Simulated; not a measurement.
# Angle-resolved view of the (210) face of CsCl-type YCu (slab Y6Cu5)

Aim: the bands that angle-resolved photoemission would see on the (210) face of CsCl-type YCu (slab Y6Cu5), and the vacuum level.

Calculated with an electronic-structure code; DFT, LDA, plane-wave PAW, default files, scalar-relativistic.

Most raw output is cut from this account.

## 1. The starting structure

It takes space group Pm-3m (No. 221, cubic). Conventional cell: a = 3.458 Å, b = 3.458 Å, c = 3.458 Å, α = 90.00°, β = 90.00°, γ = 90.00°. Nearest to Y lie 8 Cu at 2.99 Å. Nearest to Cu lie 8 Y at 2.99 Å. Farther neighbours are not listed.

## 2. The crystal that the slab is cut from

The crystal itself, as given and without relaxation, is the reference for what the surface changes.

File input.yaml:

```yaml
crystal:
  lattice:
    - [3.45811539, 0.0, 0.0]
    - [0.0, 3.45811539, 0.0]
    - [0.0, 0.0, 3.45811539]
  atoms:
    - { symbol: "Y", position: [0.0, 0.0, 0.0] }
    - { symbol: Cu, position: [0.5, 0.5, 0.5] }
kpoints:
  mp_grid: { grid: [12, 12, 12] }
scf:
  occupations: { method: fermi_dirac, width: 0.05 }
  n_extra_bands: 12
hamiltonian:
  xc: lda
  pseudopotentials: { kind: paw }
output:
  forces: true
  stress: true
  dos:
    projected: true
    de: 0.05
    e_range: [-30, 12]
    nscf_kmesh: { grid: [16, 16, 16] }
```

On the command line:

```sh
$ dft run input.yaml --threads 4 --pin off --max-ram 14336MiB --backend cpu --events-out ev --progress --plain --runs-dir out
```

It took 2.3 s on 4 threads of Arm Neoverse V2, shared host; peak memory 0.38 GiB; 8.2 s of CPU time.

Numbers from this step:

- free energy: -10301.6881 eV
- energy at zero smearing: -10301.6832 eV
- smearing term TS: 0.009818 eV
- Fermi energy: 12.13 eV
- symmetry operations: 48
- pressure: -5.019 GPa
- zero of energy: Fermi level
- share of occupied states in no projected shell: 0.0097 of the occupied states in the window
- DOS at the Fermi level: 1.116 states/eV/cell

The DOS has structure finer than the step of the table below, so its rows give means over 2 eV, whole bins alone (the curve runs from -24.3 to 12.0 eV). Peaks (eV: height): total -22.7: 13.8, -22.4: 14.8, -3.1: 17.9, 0.6: 4.03; Cu 3d -3.1: 16.9; Y 4d 0.5: 3.31, 1.6: 2.22, 2.3: 1.63, 3.6: 2.61; Cu 4s -3.8: 0.574, -2.3: 0.408, 6.3: 0.219, 7.4: 0.377; Y 5s -3.4: 0.223, -0.5: 0.303, 6.1: 0.473, 8.5: 0.401.

* holds the states left over by the projection beside any projected weight of its own, shared among the starred shells. The DOS by E, zero at the Fermi level; means over each step; 7 of 8 lines; values in states/eV/cell:

```csv
E (eV),total,Cu 3d,Y 4d,Cu 4s,Y 5s,Y 5p*,Cu 4p*
-22,3.00,0.00534,0.0186,0.0157,0.00898,0,6.2e-5
-20,0,0,0,0,0,0,0
-18,0,0,0,0,0,0,0
-16,0,0,0,0,0,0,0
-14,0,0,0,0,0,0,0
-12,0,0,0,0,0,0,0
-10,0,0,0,0,0,0,0
-8,0,0,0,0,0,0,0
-6,0.139,0.00129,0.00371,0.0587,0.0722,0.00306,2.3e-4
-4,3.98,3.16,0.386,0.247,0.151,0.0254,0.00462
-2,2.18,1.62,0.315,0.135,0.0867,0.0203,0.0121
0,1.69,0.128,1.21,0.0402,0.110,0.107,0.0996
2,1.60,0.0402,1.28,0.0528,0.104,0.0649,0.0622
4,1.42,0.0366,1.06,0.0523,0.0713,0.0999,0.0989
6,1.19,0.00398,0.437,0.174,0.179,0.200,0.199
8,1.05,0.00217,0.160,0.163,0.140,0.293,0.293
10,1.54,8.2e-4,0.0646,0.0221,0.0421,0.708,0.708
```

Recipe: projected DOS times atomic cross section and asymmetry factor (unpolarised light, 45° from the beam), occupied states only, Fermi edge at 20 K, a Lorentzian width of 0.05 eV growing by 0.03 eV per eV of binding energy, and a resolution of 0.35 eV. Curves are cut 10 eV under the photon energy, above any shell that the free atom's threshold puts out of reach, or at the lower edge of the window: 11.2 eV at 21.2 eV, 24.4 eV at 100 eV, 24.4 eV at 400 eV, 24.4 eV at 1486.7 eV and 24.4 eV at 5414.7 eV. Matrix elements of the solid and inelastic losses aren't modelled, nor non-dipole terms, which matter above 3 keV.

How the area divides among the shells (%):

```
shell  21.2 eV  100 eV  400 eV  1486.7 eV  5414.7 eV
 Y 5s      0.1     0.1     0.2        0.7        1.9
 Y 4p      0.0     5.3    16.9       54.5       83.6
 Y 4d     53.1     1.0     4.2        4.6        1.9
Cu 4s      0.1     0.2     0.4        1.2        2.7
Cu 3d     46.6    93.4    78.2       38.9        9.8
```

Cross sections used, in Mb an electron:

| shell | 21.2 eV | 100 eV | 400 eV | 1486.7 eV | 5414.7 eV |
| --- | --- | --- | --- | --- | --- |
| Y 5s | 0.034 | 0.014 | 0.0018 | 2.0e-4 | 1.6e-5 |
| Y 4p | - | 0.062 | 0.020 | 0.0021 | 8.9e-5 |
| Y 4d | 4.2 | 0.028 | 0.012 | 4.0e-4 | 4.7e-6 |
| Cu 4s | 0.027 | 0.018 | 0.0027 | 2.8e-4 | 1.9e-5 |
| Cu 3d | 0.80 | 0.72 | 0.051 | 8.0e-4 | 5.5e-6 |

At this lattice the functional leaves a pressure of -5.0 GPa, which narrows the bands against the functional's own equilibrium. At the Fermi level the DOS is 1.12 states/eV a cell, and on the broadened curves Y 4d holds 69 % of the total there.

## 3. Relaxation

System of this step: Y6Cu5. The cell holds 11 atoms: 6 Y and 5 Cu. Cell: a = 3.458 Å, b = 7.733 Å, c = 21.733 Å, α = 90.0°, β = 90.0°, γ = 90.0°. It derives from YCu. How the cell was made: not stoichiometric; both faces alike. Regions: L1, 1 atom (1 Y); L2, 1 atom (1 Cu); L3, 1 atom (1 Y); mid, 5 atoms (3 Cu and 2 Y); rest, 3 atoms (2 Y and 1 Cu). Vacuum lies along c.

Levels and vacuum steps follow bond lengths, so the atoms are relaxed first. 3 atoms are held to stand for the bulk.

File input.yaml:

```yaml
crystal:
  lattice:
    - [3.45811539, 0.0, 0.0]
    - [0.0, 7.7325810861, 0.0]
    - [0.0, 0.0, 21.7325810861]
  atoms:
    - { symbol: "Y", position: [1.0, 0.21943911, 0.677902962] }
    - { symbol: Cu, position: [0.5, 0.91943911, 0.642322369] }
    - { symbol: "Y", position: [1.0, 0.61943911, 0.606741777] }
    - { symbol: Cu, position: [0.5, 0.31943911, 0.571161185] }
    - { symbol: "Y", position: [1.0, 0.01943911, 0.535580592] }
    - { symbol: Cu, position: [0.5, 0.71943911, 0.5] }
    - { symbol: "Y", position: [1.0, 0.41943911, 0.464419408] }
    - { symbol: Cu, position: [0.5, 0.11943911, 0.428838815] }
    - { symbol: "Y", position: [1.0, 0.81943911, 0.393258223] }
    - { symbol: Cu, position: [0.5, 0.51943911, 0.357677631] }
    - { symbol: "Y", position: [1.0, 0.21943911, 0.322097038] }
kpoints:
  mp_grid: { grid: [10, 4, 1] }
scf:
  occupations: { method: fermi_dirac, width: 0.05 }
  n_extra_bands: 10
hamiltonian:
  xc: lda
  pseudopotentials: { kind: paw }
output:
  forces: true
  write_potential: true
  volumetric_format: []
relax:
  f_tol: 0.03
  max_steps: 45
  constraints: [{ sites: [4, 5, 6] }]
```

It took 73 s on 4 threads; peak memory 1.7 GiB.

Step by step:

| step | energy less that of the first step (eV) | largest force component (eV/Å) |
| --- | --- | --- |
| 1 | 0.0000 | 0.8625 |
| 2 | -0.5293 | 0.4412 |
| 3 | -0.6759 | 0.1323 |
| 4 | -0.6881 | 0.0426 |
| 5 | -0.6895 | 0.0092 |

The run keeps the 4 symmetry operations that it works with, so distortions that break them were not tested.

The atoms that moved most (Å):

| atom | dx | dy | dz | length |
| --- | --- | --- | --- | --- |
| Cu10 | 0.000 | -0.065 | 0.329 | 0.336 |
| Cu2 | 0.000 | 0.065 | -0.329 | 0.336 |
| Y11 | 0.000 | 0.176 | 0.193 | 0.261 |
| Y1 | 0.000 | -0.176 | -0.193 | 0.261 |
| Cu4 | 0.000 | 0.052 | 0.178 | 0.186 |
| Cu8 | 0.000 | -0.052 | -0.178 | 0.186 |
| Y3 | 0.000 | 0.025 | -0.078 | 0.082 |
| Y9 | 0.000 | -0.025 | 0.078 | 0.082 |

This step gave:

```
free energy               : -55249.8771 eV
energy at zero smearing   : -55249.8497 eV
smearing term TS          : 0.05483 eV
Fermi energy              : 2.989 eV
symmetry operations       : 4
work function, upper face : 3.283 eV
work function, lower face : 3.283 eV
```

The relaxation ends 63 meV an atom lower, with a largest force component of 0.0092 eV/Å on the free atoms.

## 4. Bands by layer

The main run: bands along the zone's path, each state's share in the top and middle regions, the DOS and the planar potential.

File input.yaml:

```yaml
crystal:
  lattice:
    - [3.45811539, 0.0, 0.0]
    - [0.0, 7.7325810861, 0.0]
    - [0.0, 0.0, 21.7325810861]
  atoms:
    - { symbol: "Y", position: [1.0, 0.196669184, 0.6690448846] }
    - { symbol: Cu, position: [0.5, 0.9278231343, 0.6271640416] }
    - { symbol: "Y", position: [1.0, 0.6227192254, 0.6031740643] }
    - { symbol: Cu, position: [0.5, 0.326224722, 0.5793575087] }
    - { symbol: "Y", position: [1.0, 0.01943911, 0.535580592] }
    - { symbol: Cu, position: [0.5, 0.71943911, 0.5] }
    - { symbol: "Y", position: [1.0, 0.41943911, 0.464419408] }
    - { symbol: Cu, position: [0.5, 0.112653498, 0.4206424913] }
    - { symbol: "Y", position: [1.0, 0.8161589946, 0.3968259357] }
    - { symbol: Cu, position: [0.5, 0.5110550857, 0.3728359584] }
    - { symbol: "Y", position: [1.0, 0.242209036, 0.3309551154] }
kpoints:
  mp_grid: { grid: [12, 6, 1] }
scf:
  occupations: { method: fermi_dirac, width: 0.05 }
  n_extra_bands: 16
hamiltonian:
  xc: lda
  pseudopotentials: { kind: paw }
output:
  forces: true
  write_potential: true
  volumetric_format: []
  dos:
    projected: true
    de: 0.05
    e_range: [-30, 12]
    method: { smearing: { sigma: 0.15, scheme: gaussian } }
  eigenstates:
    kpoints:
      - [0.5, 0.0, 0.0]
      - [0.45833333, 0.0, 0.0]
      - [0.41666667, 0.0, 0.0]
      - [0.375, 0.0, 0.0]
      - [0.33333333, 0.0, 0.0]
      - [0.29166667, 0.0, 0.0]
      # [... 28 more points ...]
      - [0.5, 0.16666667, 0.0]
      - [0.5, 0.08333333, 0.0]
    e_range: [-8.0, 4.0]
    unfold:
      supercell_matrix: [[1, 0, 0], [0, 1, 0], [0, 0, 1]]
      layers:
        axis: 3
        edges: [0.1469, 0.431586, 0.431686, 0.568312, 0.568412, 0.853099]
```

Elapsed: 56 s, on 4 threads; peak memory 2.3 GiB; 3.7 min of CPU time.

Numbers from this step:

```yaml
free_energy: -55249.8834 eV
energy_at_zero_smearing: -55249.8579 eV
smearing_term_ts: 0.05084 eV
fermi_energy: 2.992 eV
share_of_occupied_states_in_no_projected_shell: 0.0101 of the occupied states in the window
dos_at_the_fermi_level: 6.662 states/eV/cell
work_function_upper_face: 3.281 eV
work_function_lower_face: 3.281 eV
```

A(k,E), total over k along the path and E. Zero: Fermi level.

Ten even steps from '0' (0.0 eV⁻¹) to '9' (28.4 eV⁻¹), each cell a mean:
```
2222212211112223222222112222222222222
2221111111111111111011321112222222222
0001112233222221111111112222222211100
1112223333333333222334332111111211111
1222211211122222222222112200000001111
1111221100000000111112222232111111111
2222211110000011011111111222111111222
0001011000111100000000000011221221100
0000000000000000000000000000012110000
2210000001010000000011100000001122222
3222111111111111111100000012332222223
6677887777788888888888877888666666666
8889999998877777777788999888888888888
2222211122332222222211111111222222222
0000000000000010011111000111000000000
0000000000000000100000011000000000000
0000000000000000001111000000000000000
0000000000000000000000000000000000000
0000000000000000000000000000000000000
0000000000000000000000000000000000000
0000000000000000000000000000000000000
0000000000000000000000000000000000000
```
Columns: k along the path (Å⁻¹) from 0 to 2.63 (not evenly spaced); rows upwards: E (eV) from -7.7 to 2.13.

A(k,E), top over k along the path and E. Zero: Fermi level.

Ten even steps from '_' (0.0 eV⁻¹) to '@' (10.8 eV⁻¹), each cell a mean:
```
::::::::::..::::..........::::::::::....::::....::::::::::::::::--::::::::
::::::......::::........__....__________....--::......::::::::::::::::::::
____........::::--::::::::::................__..::::::::::::::::......____
......::::------------------::::::::::::--------::::......................
::::::::..............::::::::::--::::::::::....::::________________....::
................________________..........::::::::::::::..................
..................____________..____......______..::..::..................
______..__....________......__________________________..::............____
__________________________________________________________..::..__________
....______________..__..________________......______________....::::::....
::::::..................................____________....::::::::::::::::::
++++****##************##################**********######**++++++++++++++++
%%%%%%%%@@@@@@@@@@%%%%##################%%%%@@@@@@@@%%%%%%%%##%%%%%%%%%%%%
::::::..........::::--::::::::::::::::........::........::::::::::::::::::
__________________________________..........______....____________________
________________________________..________________________________________
________________________________________....______________________________
__________________________________________________________________________
__________________________________________________________________________
__________________________________________________________________________
__________________________________________________________________________
__________________________________________________________________________
```
Columns: k along the path (Å⁻¹) from 0 to 2.63 (not evenly spaced); rows upwards: E (eV) from -7.7 to 2.13.

A(k,E), middle over k along the path and E. Zero: Fermi level.

Ten even steps from '0' (0.0 eV⁻¹) to '9' (8.9 eV⁻¹), each cell a mean:
```
1112211211112223322222222121111121111
2211111111111111111001211111112122222
0000000123222211111111011111222211000
1111112222222223333334321011011111111
0011111221111122211111112200000000000
1112232100000000111111221221000000111
2322210110000001011111111222100012222
0001011000111100000000000111321221100
0010000000000000000000000000023210000
3211000000000011001111100000012233333
3222112111111111111110001112432222223
6677898889999988899889989998766766666
7777777776655555556666667666666667777
2222211122322222211111111111222222222
0001000000000111011110000221000000000
0000000000000000100000121000000000000
0000001000000000012222100000000000000
0000000010000000110000000000000000000
0000000000111100000000000000000000000
0000000000000000000000000000000000000
0000000000000000000000000000000000000
0000000000000000000000000000000000000
```
Columns: k along the path (Å⁻¹) from 0 to 2.63 (not evenly spaced); rows upwards: E (eV) from -7.7 to 2.13.

Peaks of A(k,E) at the labelled points: for each region the eleven nearest the zero at most, each over 6 % of that point's highest, and the highest may be left out; weight and spread sum the levels within three half widths or 0.3 eV, so near peaks share levels. Peaks of the spectral function, the first 40 of 132 rows:

```csv
point,weight on,E (eV),A (1/eV),weight near the peak,rms spread of levels (eV)
X,total,-1.38,6.777,1,0
X,total,-0.84,13.04,3,0.117
X,total,-0.6,8.386,5,0.187
X,total,-0.48,9.45,3,0.084
X,total,-0.4,9.14,3,0.084
X,total,-0.06,7.683,3,0.101
X,total,0.1,9.157,3,0.101
X,total,0.16,8.809,3,0.101
X,total,0.54,8.004,2,0.056
X,total,0.64,8.001,3,0.159
X,total,0.92,6.969,2,0.134
X,top,-1.38,2.6,0.388,0
X,top,-0.84,3.706,0.878,0.119
X,top,-0.6,2.695,1.552,0.186
X,top,-0.46,3.018,0.996,0.086
X,top,-0.4,3.263,0.996,0.086
X,top,-0.06,3.055,1.301,0.099
X,top,0.1,4.063,1.301,0.099
X,top,0.16,3.917,1.301,0.099
X,top,0.54,2.379,0.678,0.055
X,top,0.64,3.096,1.033,0.155
X,top,0.92,2.481,0.764,0.134
X,middle,-1.38,1.572,0.224,0
X,middle,-0.84,5.622,1.244,0.113
X,middle,-0.6,2.993,1.894,0.184
X,middle,-0.48,3.472,1.006,0.08
X,middle,-0.06,1.569,0.397,0.105
X,middle,0.1,1.025,0.397,0.105
X,middle,0.16,0.97,0.397,0.105
X,middle,0.54,3.242,0.642,0.05
X,middle,0.64,1.805,0.933,0.167
X,middle,0.92,2.002,0.47,0.13
X,middle,1.54,5.535,1.051,0.025
Γ,total,-1.66,6.6,1,0
Γ,total,-1.26,7.022,2,0.104
Γ,total,-1.06,6.755,2,0.104
Γ,total,-0.36,6.713,1,0
Γ,total,0.24,12.01,5,0.102
Γ,total,0.38,15.72,6,0.151
Γ,total,0.48,9.953,7,0.179
```

The DOS has structure finer than the step of the table below, so its rows give means over 1 eV, whole bins alone (the curve runs from -25.3 to 1.93 eV). Peaks (eV: height): total -22.9: 43.8, -3.3: 75.0, 0.6: 16.9; Cu 3d -3.3: 69.7; Y 4d -3.5: 4.03, -0.3: 7.10, 0.6: 13.3; Y 5s -4.6: 1.05, -3.6: 0.973, -0.8: 1.93, 0.7: 1.01; Cu 4s -4.1: 2.51, -2.4: 1.73, -0.3: 0.508.

* holds the states left over by the projection beside any projected weight of its own, shared among the starred shells. Table of DOS by E, zero at the Fermi level; means over each step; 7 of 8 lines; values in states/eV/cell:

```
E (eV)  total    Cu 3d     Y 4d    Y 5s    Cu 4s   Y 5p*   Cu 4p*
   -24  0.195   3.1e-4   9.6e-4  4.5e-4  0.00160       0   4.8e-6
   -23   28.5   0.0507    0.164  0.0777    0.159       0   6.5e-4
   -22   7.27   0.0134   0.0399  0.0182   0.0135       0   1.4e-4
   -21      0        0        0       0        0       0        0
   -20      0        0        0       0        0       0        0
   -19      0        0        0       0        0       0        0
   -18      0        0        0       0        0       0        0
   -17      0        0        0       0        0       0        0
   -16      0        0        0       0        0       0        0
   -15      0        0        0       0        0       0        0
   -14      0        0        0       0        0       0        0
   -13      0        0        0       0        0       0        0
   -12      0        0        0       0        0       0        0
   -11      0        0        0       0        0       0        0
   -10      0        0        0       0        0       0        0
    -9      0        0        0       0        0       0        0
    -8      0        0        0       0        0       0        0
    -7      0        0        0  3.3e-5   2.5e-5       0        0
    -6  0.603  0.00263  0.00884   0.326    0.253  0.0109  0.00110
    -5   1.85   0.0855    0.145   0.780    0.780  0.0553  0.00516
    -4   14.2     9.44     2.19   0.831     1.60   0.145   0.0231
    -3   40.4     36.4     2.21   0.681    0.917   0.168   0.0495
    -2   4.40     1.56     1.42   0.582    0.731  0.0673   0.0342
    -1   7.14    0.558     4.27    1.50    0.303   0.291    0.216
     0   10.7    0.650     7.83   0.863    0.348   0.568    0.442
     1   12.7    0.472     9.93   0.683    0.238   0.746    0.581
```

Simulated valence spectra by photon energy, shown to 13 eV, since a deeper line would dwarf them at some energies; the 100 % can be that line's tail at the edge; this run's widths, added to any smearing of the DOS itself: Gaussian 0.6 eV, Lorentzian 0.1 eV plus 0.03 an eV of depth. Intensity against binding energy, zero at the Fermi level; values in % of the maximum within 13 eV:

| binding energy (eV) | 21.2 eV | 40.8 eV | 400 eV | 1486.7 eV | 9251.7 eV |
| --- | --- | --- | --- | --- | --- |
| -1.0 | 1.34 | 0.449 | 0.281 | 0.417 | 1.61 |
| -0.5 | 5.46 | 1.21 | 0.553 | 0.947 | 3.76 |
| 0.0 | 44.4 | 7.96 | 2.67 | 5.51 | 23.9 |
| 0.5 | 83.8 | 15.0 | 5.10 | 10.7 | 53.7 |
| 1.0 | 66.8 | 12.5 | 4.71 | 9.44 | 52.9 |
| 1.5 | 32.4 | 7.34 | 3.76 | 6.28 | 35.0 |
| 2.0 | 26.3 | 9.58 | 7.21 | 9.37 | 39.0 |
| 2.5 | 40.0 | 26.4 | 24.6 | 26.9 | 62.3 |
| 3.0 | 79.9 | 81.6 | 82.1 | 82.4 | 88.9 |
| 3.5 | 92.7 | 85.3 | 83.6 | 84.5 | 95.7 |
| 4.0 | 46.3 | 28.5 | 25.6 | 28.7 | 78.3 |
| 4.5 | 16.1 | 7.49 | 6.08 | 8.63 | 60.2 |
| 5.0 | 5.17 | 2.64 | 2.11 | 3.74 | 41.2 |
| 5.5 | 2.22 | 1.35 | 1.08 | 2.14 | 26.9 |
| 6.0 | 1.18 | 0.843 | 0.671 | 1.35 | 16.9 |
| 6.5 | 0.690 | 0.553 | 0.434 | 0.733 | 6.22 |
| 7.0 | 0.475 | 0.418 | 0.314 | 0.499 | 2.88 |
| 7.5 | 0.361 | 0.348 | 0.245 | 0.414 | 2.26 |
| 8.0 | 0.286 | 0.304 | 0.200 | 0.368 | 2.05 |
| 8.5 | 0.234 | 0.276 | 0.168 | 0.340 | 1.98 |
| 9.0 | 0.195 | 0.258 | 0.146 | 0.325 | 1.98 |
| 9.5 | 0.165 | 0.247 | 0.129 | 0.318 | 2.02 |
| 10.0 | 0.142 | 0.243 | 0.116 | 0.318 | 2.10 |
| 10.5 | 0.123 | 0.242 | 0.107 | 0.323 | 2.21 |
| 11.0 | 0.108 | 0.246 | 0.100 | 0.333 | 2.35 |
| 11.5 | - | 0.253 | 0.0956 | 0.348 | 2.52 |
| 12.0 | - | 0.264 | 0.0927 | 0.368 | 2.72 |
| 12.5 | - | 0.279 | 0.0914 | 0.393 | 2.96 |

Maxima picked by a test of local sharpness, so broad peaks and shoulders can be missing; peaks within 0.45 eV of a curve's cut are left out. Valence peaks, by row:

| photon energy (eV) | binding energy (eV) | height (% of the maximum within 13 eV) | main shell | its share (%) |
| --- | --- | --- | --- | --- |
| 21.2 | 3.3 | 100 | Cu 3d | 57.76 |
| 21.2 | 0.55 | 84.24 | Y 4d | 97.72 |
| 40.8 | 22.85 | 100.7 | Y 4p | 99.64 |
| 40.8 | 3.25 | 100 | Cu 3d | 93.44 |
| 40.8 | 0.55 | 15.1 | Y 4d | 84.57 |
| 400 | 22.85 | 19.91 | Y 4p | 99.14 |
| 400 | 3.25 | 100 | Cu 3d | 98.29 |
| 400 | 0.65 | 5.219 | Y 4d | 55.73 |
| 1487 | 22.85 | 149.7 | Y 4p | 99.74 |
| 1487 | 3.25 | 100 | Cu 3d | 94.65 |
| 1487 | 0.6 | 10.88 | Y 4d | 63.72 |
| 9252 | 22.8 | 1235 | Y 4p | 99.69 |
| 9252 | 3.3 | 100 | Cu 3d | 52.74 |
| 9252 | 0.75 | 57.69 | Y 5s | 64.28 |

(Continued in part 2 of 2.)

[Logs are printed without paths, hosts, clocks, repeated set-up lines and the standing remarks that a program may print on its own settings, such as how far it seeks lower states.]

[Hosts, paths, dates, database ids (printed as entryN), source tags and the programs' standing remarks are cut or masked in the printed files.]

[Maps of the electrostatic potential energy from the program leave out the sawtooth potential of an applied field or a dipole correction, so their vacuum need not be flat; work functions include it.]
